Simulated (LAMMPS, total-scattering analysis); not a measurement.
# 37SiO2-27GeO2-37ZnO (mol %): melt, cool and scatter

The run below follows 37SiO2-27GeO2-37ZnO (mol %) down in temperature and asks what total scattering would show at each stop.

Method: classical molecular dynamics (LAMMPS) with the Morse and Coulomb pair potential with partial charges (Pedone, Malavasi, Menziani, Cormack and Segre, J. Phys. Chem. B 110, 11780 (2006)). Composition: Si 14.0, Ge 10.1, Zn 13.9, O 62.0 atom %; 801 atoms.

## The run

The step of 2 fs has to resolve the fastest vibration, that of the lightest atoms and stiffest bonds. The random start is relaxed with capped moves and melted at fixed volume, so that it is forgotten as far as a few ps allow. The hottest part of the cooling also runs at fixed volume, because an open network can foam at zero pressure; below that the barostat finds the density. Long-range Coulomb forces go by PPPM, as in the potential's fit.

in.lmp:

```
# melt and quench of 37SiO2-27GeO2-37ZnO (mol %)
units metal
atom_style charge
boundary p p p
region box block 0 22.6907 0 22.6907 0 22.6907
create_box 4 box
mass 1 28.0850   # Si
mass 2 72.6300   # Ge
mass 3 65.3800   # Zn
mass 4 15.9990   # O
create_atoms 1 random 112 3948 NULL overlap 1.5 maxtry 2000
create_atoms 2 random 81 3955 NULL overlap 1.5 maxtry 2000
create_atoms 3 random 111 3962 NULL overlap 1.5 maxtry 2000
create_atoms 4 random 497 3969 NULL overlap 1.5 maxtry 2000
pair_style hybrid/overlay pedone 5.5 coul/long 8.0
pair_coeff * * coul/long
pair_coeff 1 4 pedone 0.340554 2.006700 2.100000 1   # Si-O
pair_coeff 2 4 pedone 0.158118 2.294230 2.261313 5   # Ge-O
pair_coeff 3 4 pedone 0.001221 3.150679 2.851850 1   # Zn-O
pair_coeff 4 4 pedone 0.042395 1.379316 3.618701 22   # O-O
set type 1 charge 2.4
set type 2 charge 2.4
set type 3 charge 1.2
set type 4 charge -1.2
kspace_style pppm 1.0e-4
neigh_modify delay 0 every 1 check yes
thermo_style custom step time temp pe press density
thermo_modify norm yes
timestep 0.002
thermo 100
minimize 1e-4 1e-4 200 2000
reset_timestep 0
velocity all create 3500 3949 mom yes dist gaussian
fix lim all nve/limit 0.05
fix lan all langevin 3500 3500 0.2 3950 zero yes
thermo 500
run 1000 post no
unfix lim
unfix lan
thermo 1333
fix md all nvt temp 3500 3500 0.2
run 4000 post no
unfix md
thermo 2166
fix md all nvt temp 3500 2200 0.2
run 4333 post no
unfix md
thermo 133
fix md all npt temp 2200 2000 0.2 iso 0 0 2
run 667 post no
unfix md
thermo 1250
fix md all npt temp 2000 2000 0.2 iso 0 0 2
run 2500 post no
unfix md
print "== production at 2000 K"
dump d all custom 200 s0.traj id type xu yu zu
dump_modify d sort id format float %.3f
thermo 100
fix md all npt temp 2000 2000 0.2 iso 0 0 2
run 4000 post no
unfix md
undump d
[... 1 more blocks of the same form, at 1200 K ...]
thermo 600
fix md all npt temp 1200 300 0.2 iso 0 0 2
run 3000 post no
unfix md
thermo 1250
fix md all npt temp 300 300 0.2 iso 0 0 2
run 2500 post no
unfix md
print "== production at 300 K"
dump d all custom 200 s2.traj id type xu yu zu
dump_modify d sort id format float %.3f
thermo 100
fix md all npt temp 300 300 0.2 iso 0 0 2
run 4000 post no
unfix md
undump d
```

```console
$ lmp -in in.lmp -log none -nocite
```

```text
[a thinned log: between the lines shown up to 5 are left out unmarked, longer gaps are marked]
LAMMPS (22 Jul 2025 - Update 4)
Created orthogonal box = (0 0 0) to (22.6907 22.6907 22.6907)
Created 112 atoms
Created 81 atoms
Created 111 atoms
Created 497 atoms
PPPM initialization ...
  G vector (1/distance) = 0.37854774
  grid = 24 24 24
  estimated relative force accuracy = 6.7129503e-05
   Step          Time           Temp          PotEng         Press         Density
         0   0              0             -0.55705238     609863.18      3.4449936
       100   0.2            0             -14.474276     -14912.083      3.4449936
       112   0.224          0             -14.501764     -12231.286      3.4449936
    -0.557052382905534  -14.5003776179873  -14.5017642631597
[... 8 lines left out ...]
      1000   2              1981.4067     -14.348332      5350.8809      3.4449936
[... 8 lines left out ...]
      8664   17.328         2473.3984     -14.278621      13297.154      3.4449936
[... 8 lines left out ...]
      9975   19.95          2020.5646     -14.36268      -748.52043      3.4100732
[... 7 lines left out ...]
== production at 2000 K (one thermo line in eight is kept)
   Step          Time           Temp          PotEng         Press         Density
[... 8 lines left out ...]
     16500   33             1902.4695     -14.392618     -4653.7011      3.4365954
[... 8 lines left out ...]
     19167   38.334         1230.5758     -14.518738      2657.7721      3.51827
== production at 1200 K (one thermo line in eight is kept)
     23200   46.4           1187.8937     -14.524433     -1160.5183      3.4765717
[... 8 lines left out ...]
     27000   54             854.11967     -14.583639      3309.0197      3.5677891
[... 8 lines left out ...]
     31167   62.334         299.21934     -14.658012      481.17287      3.627489
Loop time of 13.5896 s on 1 MPI rank(s) for 2500 steps with 801 atoms
== production at 300 K (one thermo line in eight is kept)
   Step          Time           Temp          PotEng         Press         Density
     31167   62.334         299.21934     -14.658012      481.15293      3.627489
     31900   63.8           317.81855     -14.660509     -2245.3781      3.6043168
     32700   65.4           309.73308     -14.659426      735.62378      3.6150384
     33500   67             297.8273      -14.65995      -3198.3224      3.6104144
     34300   68.6           318.97184     -14.658313     -372.45242      3.6129958
     35100   70.2           316.53881     -14.658589     -2576.0671      3.6244923
Loop time of 21.2142 s on 1 MPI rank(s) for 4000 steps with 801 atoms
```

It took 3 min on 1 thread of Arm Neoverse V1 (shared host), peak memory 0.1 GiB.

## Analysis

S(Q) is the Faber–Ziman total, Σ ci cj fi fj (Sij − 1)/⟨f⟩² + 1. Below 4 Å⁻¹ the partials are summed on the cell's own reciprocal vectors (from 0.28 Å⁻¹) and folded with a Gaussian of σ = 0.07 Å⁻¹; above it they are transforms of g(r) out to 11.3 Å, tapered over the last 40 %. X-rays take neutral-atom form factors, neutrons coherent lengths (Si 4.15071, Ge 8.185, Zn 5.68, O 5.8037 fm). G(r) = 4πrρ₀[g(r) − 1] carries the resolution of a Lorch-windowed transform up to 30 Å⁻¹. The patterns are simulated, not measured. The potential has fixed partial charges and no three-body term, so angles and changes of cation coordination with composition are its weak points, and some glasses come out too dense. Each stop is averaged over 20 frames.

| T (K) | state | density (g/cm³) | first clear X-ray maximum (Å⁻¹) | its height (X-ray) | first clear neutron maximum (Å⁻¹) | its height (neutron) | Si–O (Å) | O around Si | Ge–O (Å) | O on one former (%) | held | D over the elements, rough (10⁻⁹ m²/s) |
| --- | --- | --- | --- | --- | --- | --- | --- | --- | --- | --- | --- | --- |
| 2000 | viscous | 3.380 | 1.77 | 1.19 | 1.73 | 1.16 | 1.59 | 3.97 | 1.71 | 39.8 | pressure | 0.17 to 1.6 |
| 1200 | rigid | 3.499 | 1.79 | 1.32 | 1.77 | 1.25 | 1.60 | 4.00 | 1.72 | 39.1 | pressure | - |
| 300 | rigid | 3.620 | 1.81 | 1.35 | 1.78 | 1.24 | 1.60 | 4.00 | 1.72 | 38.7 | pressure | - |

X-ray S(Q):

```
Q (Å⁻¹)  2000 K  1200 K  300 K
    0.8   -0.09   -0.04  -0.04
    1.1    0.02   -0.01  -0.01
    1.4    0.46    0.30   0.25
    1.7    1.13    1.12   1.08
    2.0    1.06    1.07   1.07
    2.3    1.07    1.08   1.01
    2.6    0.83    0.94   0.89
    2.9    0.60    0.51   0.51
    3.2    0.70    0.59   0.68
    3.5    0.85    0.76   0.72
    3.8    1.06    1.05   1.09
    4.1    1.27    1.29   1.31
    4.4    1.36    1.43   1.53
    4.7    1.23    1.26   1.30
    5.0    0.99    0.98   0.97
    5.3    0.87    0.82   0.81
    5.6    0.90    0.85   0.79
    5.9    0.97    0.97   0.93
    6.2    0.99    1.03   1.06
    6.5    0.96    0.98   1.02
    6.8    0.92    0.90   0.90
    7.1    0.95    0.91   0.89
    7.4    1.01    0.99   0.98
    7.7    1.06    1.07   1.09
    8.0    1.08    1.11   1.13
    8.3    1.06    1.08   1.10
    8.6    1.01    1.02   1.01
    8.9    0.98    0.97   0.94
```

At 300 K the maxima of S(Q), Q in Å⁻¹ (height), are X-ray: 1.81 (1.35), 2.08 (1.13), 2.36 (1.05), 4.39 (1.53); neutron: 1.78 (1.24), 3.22 (0.94), 4.82 (1.28), 7.76 (1.16). Its shells:

| pair | first peak (Å) | g there | first minimum (Å) | g there | neighbours | X-ray weight (f = Z) | neutron weight |
| --- | --- | --- | --- | --- | --- | --- | --- |
| Si–O | 1.60 | 19.9 | 2.06 | 0.00 | 4.0 O per Si, 0.9 Si per O | 0.09 | 0.12 |
| Ge–O | 1.72 | 19.0 | 2.18 | 0.05 | 4.1 O per Ge, 0.7 Ge per O | 0.16 | 0.18 |
| Zn–O | 1.97 | 7.7 | 2.64 | 0.24 | 4.1 O per Zn, 0.9 Zn per O | 0.20 | 0.17 |
| O–O | 2.64 | 3.8 | 4.16 | 0.67 | no clear end of the shell | 0.12 | 0.39 |
| Zn–Zn | 2.78 | 3.2 | 4.28 | 0.47 | no clear end of the shell | 0.08 | 0.02 |
| Si–Si | 3.11 | 5.3 | 3.54 | 0.02 | 1.7 | 0.02 | 0.01 |
| Si–Zn | 3.21 | 3.1 | 3.86 | 0.47 | 2.4 Zn per Si, 2.4 Si per Zn | 0.08 | 0.03 |
| Si–Ge | 3.23 | 5.7 | 3.62 | 0.05 | 1.4 Ge per Si, 1.9 Si per Ge | 0.06 | 0.03 |
| Ge–Zn | 3.29 | 3.5 | 3.94 | 0.43 | 2.6 Zn per Ge, 1.9 Ge per Zn | 0.13 | 0.04 |
| Ge–Ge | 3.40 | 3.8 | 3.68 | 0.24 | 1.2 | 0.05 | 0.02 |

Bonded neighbours (only these pairs count: cutoffs Si–O 2.06 Å, Ge–O 2.18 Å, Zn–O 2.64 Å): Si: 4 100 %; Ge: 4 92 %, 5 8.0 %; Zn: 3 11 %, 4 67 %, 5 20 %, 6 1.6 %; O: 2 57 %, 3 38 %, 4 5.1 %. Bridging oxygens per network former of four or fewer bonds: Si: Q0 1.6 %, Q1 2.9 %, Q2 21 %, Q3 41 %, Q4 33 %; Ge: Q1 5.4 %, Q2 21 %, Q3 44 %, Q4 30 %. Oxygen by network formers bound (Si, B, P, Ge and Al count): none 2.4 %, one 39 %, two 59 %. O–Si–O peak at 110°, O–Ge–O peak at 106° and Si–O–Si peak at 152°. These counts come from 4 frames.

The tapered transform alone would put 1.20 at the X-ray maximum of 1.81 Å⁻¹, where the reciprocal vectors give 1.35: a cut in r lowers sharp peaks, which is why the direct sum is used there.

**Reading.** From 2000 to 300 K the sample goes from a slowly flowing liquid to rigid on the time of the run, and the density goes from 3.380 to 3.620 g/cm³. The first Si–O shell holds 4.0 O at 1.60 Å, and g falls to nearly zero behind it. The first Ge–O shell holds 4.1 O at 1.72 Å, and g falls to nearly zero behind it. Anions around each cation, with the position of the first peak: Zn 4.1 (Zn–O 1.97 Å, to 2.64 Å), Ge 4.1 (Ge–O 1.72 Å, to 2.18 Å) and Si 4.0 (Si–O 1.60 Å, to 2.06 Å). The weights that differ most between the probes (X-ray, neutron): O–O 0.12 and 0.39, Ge–Zn 0.13 and 0.04 and Zn–Zn 0.08 and 0.02. The first neutron maximum, at 1.78 Å⁻¹, has Q r₁ = 3.0, far below the 7.7 of dense packing: it marks order on a period of 3.5 Å, between structural units. The first sharp neutron peak moves from 1.73 to 1.78 Å⁻¹ and rises from 1.16 to 1.24. The quench is many orders of magnitude faster than melt spinning, so the glass is little relaxed.

[Logs are printed without paths, hosts, clocks, repeated set-up lines and the standing remarks that a program may print on its own settings, such as how far it seeks lower states.]
